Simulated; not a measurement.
## Magnetic state of Gd (Gadolinium) from several starts

Does Gd (Gadolinium) prefer parallel or opposed moments?

Program: an electronic-structure code. Level of theory: PBEsol with U = 6 eV on Gd f; plane-wave spin-polarised DFT, collinear, default PAW files, self-consistent single point. Results are calculated unless marked as measured.

This is a report of a sequence of runs, with most program output left out.

### 1. The starting structure

It takes space group P6_3/mmc (No. 194, hexagonal). Conventional cell: a = 3.636 Å, b = 3.636 Å, c = 5.783 Å, α = 90.00°, β = 90.00°, γ = 120.00°. Gd has 12 Gd at 3.57 to 3.64 Å nearest.

### 2. Start 1: ferro ++

The first start has every moment pointing the same way.

Input file input.yaml:

```yaml
crystal:
  lattice:
    - [3.636, 0.0, 0.0]
    - [-1.818, 3.1488683682, 0.0]
    - [0.0, 0.0, 5.7826]
  atoms:
    - { symbol: Gd, position: [0.3333333333, 0.6666666667, 0.25], spin: 7.0 }
    - { symbol: Gd, position: [0.6666666667, 0.3333333333, 0.75], spin: 7.0 }
magnetization:
  spin_polarized: true
kpoints:
  mp_grid: { grid: [12, 12, 8] }
hamiltonian:
  xc: pbesol
  hubbard:
    sites: [{ species: Gd, l: f, u_eff: 6.0 }]
    projectors: ortho-atomic
scf:
  occupations: { method: fermi_dirac, width: 0.15 }
  lower_state_search: "off"
checkpoint:
  write: ground.run
  compress: false
  write_wavefunctions: false
  write_every: 100000
```

The run is started by

```sh
dft run input.yaml --threads 4 --pin off --max-ram 8192MiB --backend cpu --events-out ev --progress --plain --runs-dir out
```

Wall time 11 s (4 threads of Arm Neoverse V2, shared host); peak memory 0.6 GiB; 41 s of CPU time.

Site moment by atom:

```
atom  site moment (μB)
 Gd1              7.45
 Gd2              7.45
```

The run ends ferromagnetic, with moments up to 7.45 μB.

### 3. Start 2: antiferro +−

Now an order with opposed moments, at the same cutoff and smearing.

input.yaml, the sections that differ from step 2:

```yaml
crystal:
  lattice:
    - [3.636, 0.0, 0.0]
    - [-1.818, 3.1488683682, 0.0]
    - [0.0, 0.0, 5.7826]
  atoms:
    - { symbol: Gd, position: [0.3333333333, 0.6666666667, 0.25], spin: 7.0 }
    - { symbol: Gd, position: [0.6666666667, 0.3333333333, 0.75], spin: -7.0 }
output:
  write_density: true
  write_potential: true
  elf: true
  volumetric_format: npy
# magnetization, kpoints, hamiltonian, scf, checkpoint: as in step 2
```

It took 20 s on 4 threads; peak memory 0.71 GiB.

Site moment by atom:

```
atom  site moment (μB)
 Gd1              7.36
 Gd2             -7.36
```

The run ends antiferromagnetic, with moments up to 7.36 μB, 22.3 meV an atom above the first run in free energy.

Spin density in the ac plane at fractional y = 0.333, with atoms of Gd within 0.2 Å of it.

Ten even steps from '0' (-13 e/Å³) to '9' (0 e/Å³), each cell a mean:
```
99999999999999
99999999999999
99999999999999
99999999756899
99999998402699
99999997301699
99999998645899
99999999988999
99999999999999
99999999999999
99999999999999
99999999999999
99999999999999
99999999999999
99999999999999
99999999999999
99999999999999
99999999999999
99999999999999
99999999999999
99999999999999
99999999999999
```
Columns run along a (3.6 Å), rows up along c (5.8 Å). Atoms in or near the plane, at fractional coordinates: Gd at (0.67, 0.75).

Valence density in the ac plane at fractional y = 0.333, with atoms of Gd within 0.2 Å of it. It is the smooth field of the valence electrons, not physical close to the nuclei.

Ten steps, logarithmic in the rise over the least value, from '0' (0 e/Å³) to '9' (13 e/Å³), each cell a mean:
```
00000001122100
00000012444321
00000134666532
10000246898753
10001357999864
10001358999864
10000257899753
00000135777642
00000023455421
00000001222110
00000000000000
00000000000000
00000000000000
01111000000000
12221100000000
22332100000001
22332100000001
12222100000000
11111000000000
00000000000000
00000000000000
00000000000000
```
Columns run along a (3.6 Å), rows up along c (5.8 Å). Atoms in or near the plane, at fractional coordinates: Gd at (0.67, 0.75).

ELF in the ac plane at fractional y = 0.333, with atoms of Gd within 0.2 Å of it. It is the smooth field of the valence electrons, not physical close to the nuclei.

Ten even steps from '0' (0.13) to '9' (0.82), each cell a mean:
```
13332000111000
02331003566410
01210037999851
00100269999984
00000389735995
00000389725995
00100279989984
00210047999862
02320014677520
13431000122100
22222100000001
11011112222221
00000013455421
00000013566410
01221002566310
13432002466300
13432002466300
02321002566300
00110002566410
00000013555420
00000122333221
12222110000011
```
Columns run along a (3.6 Å), rows up along c (5.8 Å). Atoms in or near the plane, at fractional coordinates: Gd at (0.67, 0.75).

### 4. Start 3: antiferro q=(0,0,1/2) +−+−

Wavevectors q are in fractions of the reciprocal vectors of the first cell as typed.

The cell is doubled to 4 atoms to hold this order.

input.yaml, the sections that differ from step 3:

```yaml
crystal:
  lattice:
    - [3.636, 0.0, 0.0]
    - [-1.818, 3.1488683682, 0.0]
    - [0.0, 0.0, 11.5652]
  atoms:
    - { symbol: Gd, position: [0.3333333333, 0.6666666667, 0.125], spin: 7.0 }
    - { symbol: Gd, position: [0.3333333333, 0.6666666667, 0.625], spin: -7.0 }
    - { symbol: Gd, position: [0.6666666667, 0.3333333333, 0.375], spin: 7.0 }
    - { symbol: Gd, position: [0.6666666667, 0.3333333333, 0.875], spin: -7.0 }
kpoints:
  mp_grid: { grid: [12, 12, 4] }
# magnetization, hamiltonian, scf, checkpoint: as in step 3
# output: removed
```

The job ended after 23 s (4 threads; peak memory 1.1 GiB).

Site moment by atom:

```
atom  site moment (μB)
 Gd1              7.43
 Gd2             -7.43
 Gd3              7.43
 Gd4             -7.43
```

The run ends antiferromagnetic, with moments up to 7.43 μB, 9.54 meV an atom above the first run in free energy.

### 5. Start 4: antiferro q=(0,1/2,0) +−+−

A self-consistent run from these starting moments shows which magnetic state they lead to.

This order needs a doubled cell of 4 atoms.

This run holds the same structure in another cell (b 3.636 → 7.272 Å, c 11.565 → 5.783 Å).

input.yaml, the sections that differ from step 4:

```yaml
crystal:
  lattice:
    - [3.636, 0.0, 0.0]
    - [-3.636, 6.2977367364, 0.0]
    - [0.0, 0.0, 5.7826]
  atoms:
    - { symbol: Gd, position: [0.3333333333, 0.3333333334, 0.25], spin: 7.0 }
    - { symbol: Gd, position: [0.3333333333, 0.8333333333, 0.25], spin: -7.0 }
    - { symbol: Gd, position: [0.6666666667, 0.1666666666, 0.75], spin: 7.0 }
    - { symbol: Gd, position: [0.6666666667, 0.6666666666, 0.75], spin: -7.0 }
kpoints:
  mp_grid: { grid: [12, 6, 8] }
# magnetization, hamiltonian, scf, checkpoint: as in step 4
```

Elapsed: 70 s, on 4 threads; peak memory 1.8 GiB.

The run ends antiferromagnetic, with moments up to 7.38 μB, 22.2 meV an atom above the first run in free energy.

### 6. Start 5: antiferro q=(0,1/2,1/2) +−+−

The density is converged from the given moments; the state reached depends on that start.

The cell is doubled to 4 atoms to hold this order.

This run holds the same structure in another cell (c 5.783 → 6.831 Å, α 90.0 → 57.8°, β 90.0 → 105.4°).

input.yaml, the sections that differ from step 5:

```yaml
crystal:
  lattice:
    - [3.636, 0.0, 0.0]
    - [-3.636, 6.2977367364, 0.0]
    - [-1.818, 3.1488683682, 5.7826]
  atoms:
    - { symbol: Gd, position: [0.3333333333, 0.2083333333, 0.25], spin: 7.0 }
    - { symbol: Gd, position: [0.3333333333, 0.7083333333, 0.25], spin: -7.0 }
    - { symbol: Gd, position: [0.6666666667, 0.7916666666, 0.75], spin: 7.0 }
    - { symbol: Gd, position: [0.6666666667, 0.2916666666, 0.75], spin: -7.0 }
kpoints:
  mp_grid: { grid: [14, 7, 14] }
# magnetization, hamiltonian, scf, checkpoint: as in step 5
```

It took 2 min on 4 threads; peak memory 4.1 GiB; 7.6 min of CPU time.

The run ends antiferromagnetic, with moments up to 7.35 μB, 27.1 meV an atom above the first run in free energy.

### 7. Order 6, typed as antiferro q=(0,1/2,0) +−−+

This order needs a doubled cell of 4 atoms.

input.yaml, the sections that differ from step 6:

```yaml
crystal:
  lattice:
    - [3.636, 0.0, 0.0]
    - [-3.636, 6.2977367364, 0.0]
    - [0.0, 0.0, 5.7826]
  atoms:
    - { symbol: Gd, position: [0.3333333333, 0.3333333334, 0.25], spin: 7.0 }
    - { symbol: Gd, position: [0.3333333333, 0.8333333333, 0.25], spin: -7.0 }
    - { symbol: Gd, position: [0.6666666667, 0.1666666666, 0.75], spin: -7.0 }
    - { symbol: Gd, position: [0.6666666667, 0.6666666666, 0.75], spin: 7.0 }
kpoints:
  mp_grid: { grid: [12, 6, 8] }
# magnetization, hamiltonian, scf, checkpoint: as in step 6
```

Wall time 80 s (4 threads); peak memory 1.8 GiB.

The run ends antiferromagnetic, with moments up to 7.30 μB, 37.6 meV an atom above the first run in free energy.

### 8. Ranking

Lowest of the starts tried; no proof of the ground state. Ranking, by row:

```
                 typed order        final state  order kept  energy over the lowest (meV an atom)  energy (meV a magnetic atom)  largest moment (μB)  net moment (μB a cell)  atoms
                    ferro ++      ferromagnetic         yes                                     0                             0                7.452                   15.48      2
  antiferro q=(0,0,1/2) +-+-  antiferromagnetic         yes                                 9.544                         9.544                 7.43                       0      4
  antiferro q=(0,1/2,0) +-+-  antiferromagnetic         yes                                 22.15                         22.15                7.379                       0      4
                antiferro +-  antiferromagnetic         yes                                 22.33                         22.33                7.363                       0      2
antiferro q=(0,1/2,1/2) +-+-  antiferromagnetic         yes                                 27.14                         27.14                7.349                       0      4
  antiferro q=(0,1/2,0) +--+  antiferromagnetic         yes                                 37.65                         37.65                7.299                       0      4
```

### 9. Do the couplings give these energies?

Couplings from a run on the lowest state (constrained moments), for some of the shells:

```
 pair  distance (Å)  mean J (meV)  range within the shell (meV)
Gd–Gd          3.57          1.33                             0
Gd–Gd          3.64          1.56                             0
Gd–Gd          5.10        -0.828                             0
Gd–Gd          5.78        -0.672                             0
Gd–Gd          6.26        0.0646                             0
Gd–Gd          6.30        0.0938                             0
Gd–Gd          6.83        -0.110                             0
Gd–Gd          7.27        -0.139                             0
Gd–Gd          8.10         0.236                             0
Gd–Gd          8.92         0.202                             0
```

With E = −Σ J e·e over ordered pairs, summed pair by pair out to 11.48 Å, the orders cost (meV a magnetic atom):

```
                 typed order  self-consistent  from the couplings
                    ferro ++              0.0                 0.0
  antiferro q=(0,0,1/2) +-+-              9.5                 6.8
  antiferro q=(0,1/2,0) +-+-             22.2                11.9
                antiferro +-             22.3                15.6
antiferro q=(0,1/2,1/2) +-+-             27.1                19.4
  antiferro q=(0,1/2,0) +--+             37.6                32.2
```

### 10. What came out

| Item | Value |
| --- | --- |
| lowest state found | ferromagnetic (typed ferro ++) |
| largest site moment in that state | 7.45 μB |
| net moment a cell in that state | 15.5 μB |
| next state | antiferromagnetic, 9.54 meV a magnetic atom higher |

Of the runs that finished, the ferromagnetic state from the start «ferro ++» lies lowest, with moments up to 7.45 μB, 9.5 meV a magnetic atom below the next, an antiferromagnetic state. The moments on Gd change by no more than 3 % between the orders, so they keep their size. The couplings rank the orders as the self-consistent runs do; the largest miss is 10.2 meV, on an order at 22.2 meV. These are free energies at a smearing of 0.15 eV.

Caveats: The k meshes of the cells are not all equivalent, which blurs small differences. Only free energies at a smearing of 0.15 eV are compared; with states at the Fermi level the differences shift at zero width. Only the starts of this study were tried; further patterns, canted and longer-period orders are not in the ranking. The cell is a database entry; whether it is the phase that this substance takes at low temperature was not checked, so the results belong to this structure alone. The program's own search for lower states was off in the run that this rests on. The 4f shell is half filled, so it carries no orbital moment to first order.

[Logs and program files are shortened in this print: banners, set-up blocks, solver, clock and traceback lines can be left out without a mark of their own.]

[Logs are printed without paths, hosts, clocks, repeated set-up lines and the standing remarks that a program may print on its own settings, such as how far it seeks lower states.]

[Hosts, paths, dates, database ids (printed as entryN), source tags and the programs' standing remarks are cut or masked in the printed files.]

[Where a cell is said to come from a database of computed structures, the database is the Materials Project.]
